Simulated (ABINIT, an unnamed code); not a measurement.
# Quasiparticle gap of K2NaAlH6 (Fm-3m) in ABINIT

How does a plane-wave GW calculation on K2NaAlH6 (Fm-3m) run from the first input to the gap?

Main program and level: ABINIT 10.8.3; LDA and many-body steps on it, plane waves.

### 1. The starting structure

It takes space group Fm-3m (No. 225, cubic). The conventional cell has a = 8.028 Å, b = 8.028 Å, c = 8.028 Å, α = 90.00°, β = 90.00°, γ = 90.00°. K has 12 H at 2.85 Å nearest. Na has 6 H at 2.25 Å nearest. Nearest to Al lie 6 H at 1.76 Å. H has 1 Al at 1.76 Å and 1 Na at 2.25 Å and 4 H at 2.49 Å and 4 K at 2.85 Å nearest. Farther neighbours are not listed.

The cell and positions are those that the Materials Project relaxed with its own functionals (PBE, PBE+U or r2SCAN), kept fixed.

### 2. Ground state

This step: ABINIT 10.8.3; DFT, LDA, plane waves, norm-conserving pseudopotentials.

The ground-state density comes first.

Contents of run.abi:

```
acell 3*1.0 Angstrom
rprim 
  0.000000000000 4.014033150000 4.014033150000
  4.014033150000 0.000000000000 4.014033150000
  4.014033150000 4.014033150000 0.000000000000
ntypat 4
znucl 19 11 13 1
natom 10
typat 1 1 2 3 4 4 4 4 4 4
xred 
  0.250000000000 0.250000000000 0.250000000000
  0.750000000000 0.750000000000 0.750000000000
  0.500000000000 0.500000000000 0.500000000000
  0.000000000000 0.000000000000 0.000000000000
  0.219525020000 0.780474980000 0.219525020000
  0.219525020000 0.780474980000 0.780474980000
  0.780474980000 0.219525020000 0.780474980000
  0.780474980000 0.219525020000 0.219525020000
  0.780474980000 0.780474980000 0.219525020000
  0.219525020000 0.219525020000 0.780474980000
pp_dirpath "pseudos"
pseudos "K.upf, Na.upf, Al.upf, H.upf"
ecut 38
ngkpt 4 4 4
nshiftk 1
shiftk 0 0 0
kptopt 1
chksymbreak 0
nband 27
occopt 1
tolvrs 1e-10
nstep 60
prtwf 0
optforces 0
optstress 0
indata_prefix "in"
outdata_prefix "out"
tmpdata_prefix "tmp"
```

Started as:

```console
> OMP_NUM_THREADS=1 mpirun -n 4 abinit run.abi > log
```

Numbers of over 12 decimals in the logs are rounded to 6 here.

Output:

```text
.Version 10.8.3 of ABINIT. v10.8.2 released Aug 2026.

 Symmetries : space group Fm -3 m (#225); Bravais cF (face-center cubic)
================================================================================
 Values of the parameters that define the memory need of the present run
     intxc =       0    ionmov =       0      iscf =       7    lmnmax =       6
     lnmax =       6     mgfft =      60  mpssoang =       3    mqgrid =    3001
     natom =      10  nloc_mem =       1    nspden =       1   nspinor =       1
    nsppol =       1      nsym =      48    n1xccc =    2501    ntypat =       4
    occopt =       1   xclevel =       1
-    mband =          27        mffmem =           1         mkmem =           2
       mpw =        9781          nfft =      216000          nkpt =           8
================================================================================
  Rough estimation (10% accuracy) of disk space for files :
================================================================================

--------------------------------------------------------------------------------
------------- Echo of variables that govern the present computation ------------
--------------------------------------------------------------------------------
 -outvars: echo values of preprocessed input variables --------
            acell      1.8897261259E+00  1.8897261259E+00  1.8897261259E+00 Bohr

      chksymbreak           0
             ecut      3.80000000E+01 Hartree
-          fftalg         312

              ixc       -1012
              kpt      0.00000000E+00  0.00000000E+00  0.00000000E+00
                       2.50000000E-01  0.00000000E+00  0.00000000E+00
                       5.00000000E-01  0.00000000E+00  0.00000000E+00
                       2.50000000E-01  2.50000000E-01  0.00000000E+00
                       5.00000000E-01  2.50000000E-01  0.00000000E+00
                      -2.50000000E-01  2.50000000E-01  0.00000000E+00
                       5.00000000E-01  5.00000000E-01  0.00000000E+00
                      -2.50000000E-01  5.00000000E-01  2.50000000E-01
         kptrlatt        4    0    0      0    4    0      0    0    4
          kptrlen      4.29096341E+01
P           mkmem           2
            natom          10
            nband          27
            ngfft          60      60      60
             nkpt           8
            nstep          60
             nsym          48
           ntypat           4
              occ      2.000000  2.000000  2.000000  2.000000  2.000000  2.000000
                       2.000000  2.000000  2.000000  2.000000  2.000000  2.000000
                       2.000000  2.000000  2.000000  2.000000  2.000000  2.000000
                       0.000000  0.000000  0.000000  0.000000  0.000000  0.000000
                       0.000000  0.000000  0.000000
        optforces           0
        optstress           0
            prtwf           0
            rprim      0.0000000000E+00  4.0140331500E+00  4.0140331500E+00
                       4.0140331500E+00  0.0000000000E+00  4.0140331500E+00
                       4.0140331500E+00  4.0140331500E+00  0.0000000000E+00
          spgroup         225

           tolvrs      1.00000000E-10

             xred      2.5000000000E-01  2.5000000000E-01  2.5000000000E-01
[...]
znucl       19.00000   11.00000   13.00000    1.00000

================================================================================

 chkinp: Checking input parameters for consistency.

================================================================================
== DATASET  1 ==================================================================
-   mpi_nproc: 4, omp_nthreads: 1 (-1 if OMP is not activated)

--- !DatasetInfo
iteration_state: {dtset: 1, }
dimensions: {natom: 10, nkpt: 8, mband: 27, nsppol: 1, nspinor: 1, nspden: 1, mpw: 9781, }
cutoff_energies: {ecut:  38.0, pawecutdg:  -1.0, }
electrons: {nelect:   3.60000000E+01, charge:   0.00000000E+00, occopt:   1.00000000E+00, tsmear:   1.00000000E-02, }

 Real(R)+Recip(G) space primitive vectors, cartesian coordinates (Bohr,Bohr^-1):
 R(1)=  0.0000000  7.5854233  7.5854233  G(1)= -0.0659159  0.0659159  0.0659159
 R(2)=  7.5854233  0.0000000  7.5854233  G(2)=  0.0659159 -0.0659159  0.0659159
 R(3)=  7.5854233  7.5854233  0.0000000  G(3)=  0.0659159  0.0659159 -0.0659159
 Unit cell volume ucvol=  8.7290999E+02 bohr^3
 Angles (23,13,12)=  6.00000000E+01  6.00000000E+01  6.00000000E+01 degrees

 getcut: wavevector=  0.0000  0.0000  0.0000  ngfft=  60  60  60
         ecut(hartree)=     38.000   => boxcut(ratio)=   2.01558

--- Pseudopotential description ------------------------------------------------
- K Generated using ONCVPSP code by D. R. Hamann
- 19.00000   9.00000  180309                  znucl, zion, pspdat
12 -1012 2 -1 2170                            pspcod,pspxc,lmax,lloc,mmax
     nproj     2     2     2
  pspatm : epsatm=    8.21740868
         --- l  ekb(1:nproj) -->
[...]
pspatm: atomic psp has been read  and splines computed

- Na Generated using ONCVPSP code by D. R. Hamann
- 11.00000   9.00000  180309                  znucl, zion, pspdat
12 -1012 1 -1 1968                            pspcod,pspxc,lmax,lloc,mmax
     nproj     2     2     0
  pspatm : epsatm=    9.37365322
         --- l  ekb(1:nproj) -->
[...]
- 13.00000   3.00000  180309                  znucl, zion, pspdat
12 -1012 2 -1 1854                            pspcod,pspxc,lmax,lloc,mmax
     nproj     2     2     2
  pspatm : epsatm=    0.57439143
         --- l  ekb(1:nproj) -->
[...]
pspatm: atomic psp has been read  and splines computed

- H Generated using ONCVPSP code by D. R. Hamann
-  1.00000   1.00000  180309                  znucl, zion, pspdat
12 -1012 1 -1 1180                            pspcod,pspxc,lmax,lloc,mmax
     nproj     2     1     0
  pspatm : epsatm=    0.35439867
         --- l  ekb(1:nproj) -->
[...]
1   -0.275071
 pspatm: atomic psp has been read  and splines computed

   1.02633314E+03                                ecore*ucvol(ha*bohr**3)
--------------------------------------------------------------------------------

_setup2: Arith. and geom. avg. npw (full set) are    9767.641    9767.614

================================================================================

--- !BeginCycle
iteration_state: {dtset: 1, }
solver: {iscf: 7, nstep: 60, nline: 4, wfoptalg: 0, }
tolerances: {tolvrs: 1.00E-10, }

     iter   Etot(hartree)      deltaE(h)  residm     vres2
 ETOT  1  -111.22577488960    -1.112E+02 9.322E-02 8.310E+02
 ETOT  2  -111.36830573328    -1.425E-01 1.463E-02 1.903E+01
 ETOT  3  -111.36932843493    -1.023E-03 1.799E-03 1.646E+00
 ETOT  4  -111.36955816041    -2.297E-04 2.292E-03 1.233E-01
 ETOT  5  -111.36957189798    -1.374E-05 2.984E-03 8.815E-03
 ETOT  6  -111.36957256470    -6.667E-07 6.338E-03 3.788E-04
 ETOT  7  -111.36957258337    -1.867E-08 2.901E-03 2.757E-05
 ETOT  8  -111.36957258541    -2.034E-09 3.581E-03 8.801E-07
 ETOT  9  -111.36957258547    -6.131E-11 9.429E-04 2.234E-08
 ETOT 10  -111.36957258548    -1.252E-11 1.001E-03 8.015E-11

 At SCF step   10       vres2   =  8.02E-11 < tolvrs=  1.00E-10 =>converged.

--- !ResultsGS
iteration_state: {dtset: 1, }
comment   : Summary of ground state results
lattice_vectors:
- [  0.0000000,   7.5854233,   7.5854233, ]
- [  7.5854233,   0.0000000,   7.5854233, ]
- [  7.5854233,   7.5854233,   0.0000000, ]
lattice_lengths: [  10.72741,   10.72741,   10.72741, ]
lattice_angles: [ 60.000,  60.000,  60.000, ] # degrees, (23, 13, 12)
lattice_volume:   8.7290999E+02
convergence: {deltae: -1.252E-11, res2:  8.015E-11, residm:  1.001E-03, diffor:  0.000E+00, }
etotal    :  -1.11369573E+02
entropy   :   0.00000000E+00
fermie    :   6.88785229E-02
cartesian_stress_tensor: null
pressure_GPa: null
xred      :
- [  2.5000E-01,   2.5000E-01,   2.5000E-01,  K]
- [  7.5000E-01,   7.5000E-01,   7.5000E-01,  K]
- [  5.0000E-01,   5.0000E-01,   5.0000E-01, Na]
- [  0.0000E+00,   0.0000E+00,   0.0000E+00, Al]
- [  2.1953E-01,   7.8047E-01,   2.1953E-01,  H]
- [  2.1953E-01,   7.8047E-01,   7.8047E-01,  H]
- [  7.8047E-01,   2.1953E-01,   7.8047E-01,  H]
- [  7.8047E-01,   2.1953E-01,   2.1953E-01,  H]
- [  7.8047E-01,   7.8047E-01,   2.1953E-01,  H]
- [  2.1953E-01,   2.1953E-01,   7.8047E-01,  H]
cartesian_forces: null
force_length_stats: {min: null, max: null, mean: null, }

 Integrated electronic density in atomic spheres:
 ------------------------------------------------
 Atom  Sphere_radius  Integrated_density
[...]
================================================================================

 ----iterations are completed or convergence reached----

 Mean square residual over all n,k,spin=   51.197E-07; max=  10.013E-04
 reduced coordinates (array xred) for   10 atoms
[...]
0.780474980000      0.219525020000      0.780474980000
       0.780474980000      0.219525020000      0.219525020000
       0.780474980000      0.780474980000      0.219525020000
       0.219525020000      0.219525020000      0.780474980000
 rms dE/dt=  0.0000E+00; max dE/dt=  0.0000E+00; dE/dt below (all hartree)
    1       0.000000000000      0.000000000000      0.000000000000
    2       0.000000000000      0.000000000000      0.000000000000
    3       0.000000000000      0.000000000000      0.000000000000
    4       0.000000000000      0.000000000000      0.000000000000
    5       0.000000000000      0.000000000000      0.000000000000
    6       0.000000000000      0.000000000000      0.000000000000
    7       0.000000000000      0.000000000000      0.000000000000
    8       0.000000000000      0.000000000000      0.000000000000
    9       0.000000000000      0.000000000000      0.000000000000
   10       0.000000000000      0.000000000000      0.000000000000

 cartesian coordinates (angstrom) at end:
[...]
6      6.265705     4.014033     4.014033
    7      4.014033     6.265705     4.014033
    8      1.762361     4.014033     4.014033
    9      4.014033     4.014033     6.265705
   10      4.014033     4.014033     1.762361
 length scales=  1.889726125908  1.889726125908  1.889726125908 bohr
              =  1.000000000000  1.000000000000  1.000000000000 angstroms
 prteigrs : about to open file out_EIG
 Fermi (or HOMO) energy (hartree) =   0.06888   Average Vxc (hartree)=  -0.32243
 Eigenvalues (hartree) for nkpt=   8  k points:
 kpt#   1, nband= 27, wtk=  0.01563, kpt=  0.0000  0.0000  0.0000 (reduced coord)
  -1.78159   -0.99854   -0.99717   -0.77197   -0.77197   -0.77197   -0.40275   -0.40275
  -0.40275   -0.39745   -0.39745   -0.39745   -0.17405   -0.02761   -0.02761   -0.02761
   0.05097    0.05097    0.14322    0.26493    0.26493    0.26493    0.28232    0.28232
   0.28232    0.34676    0.34804
 prteigrs : prtvol=0 or 1, do not print more k-points.

--- !EnergyTerms
iteration_state     : {dtset: 1, }
comment             : Components of total free energy in Hartree
kinetic             :  5.24981900939421E+01
hartree             :  3.32144982500754E+01
xc                  : -2.23281335476296E+01
Ewald energy        : -6.40317188521641E+01
psp_core            :  1.17576057051568E+00
local_psp           : -1.05469356059336E+02
non_local_psp       : -6.42881304088403E+00
total_energy        : -1.11369572585480E+02
total_energy_eV     : -3.03052045567332E+03
band_energy         : -1.73338281586264E+01

== END DATASET(S) ==============================================================
================================================================================

 -outvars: echo values of variables after computation  --------
           etotal     -1.1136957259E+02
            nband          27
             nkpt           8
          spgroup         225
 [... the other variables as echoed above ...]

 Calculation completed.
```

It took 50 s on 4 MPI ranks of Arm Neoverse N1, shared host; peak memory 0.47 GiB; 3.3 min of CPU time.

Numbers from this step:

- total energy: -3030.5205 eV
- gap: 2.023 eV
- k of the valence top: 0.5, 0.5, 0
- k of the conduction bottom: 0, 0, 0
- least direct gap: 2.510 eV

The gap is indirect, with the least direct gap 0.49 eV higher.

(Part 1 of 3 ends here.)

[Paths, hosts, dates, memory and timing lines, banners, echoed tables and standing remarks are left out of the program output.]

[Logs are printed without paths, hosts, clocks, repeated set-up lines and the standing remarks that a program may print on its own settings, such as how far it seeks lower states.]

[Runs of the session that timed out or met a known fault of the program may be left out.]

[Hosts, paths, dates, database ids (printed as entryN), source tags and the programs' standing remarks are cut or masked in the printed files.]

[G0W0 gaps are taken among the corrected bands and points alone; a level outside them can change the order at an edge.]

[Where the unnamed code stands beside ABINIT at settings called matched, ABINIT's density can come from a denser mesh and the files from another edition; pairs whose starting gaps differed by over 0.03 eV were left out, so agreement reads better than it is.]
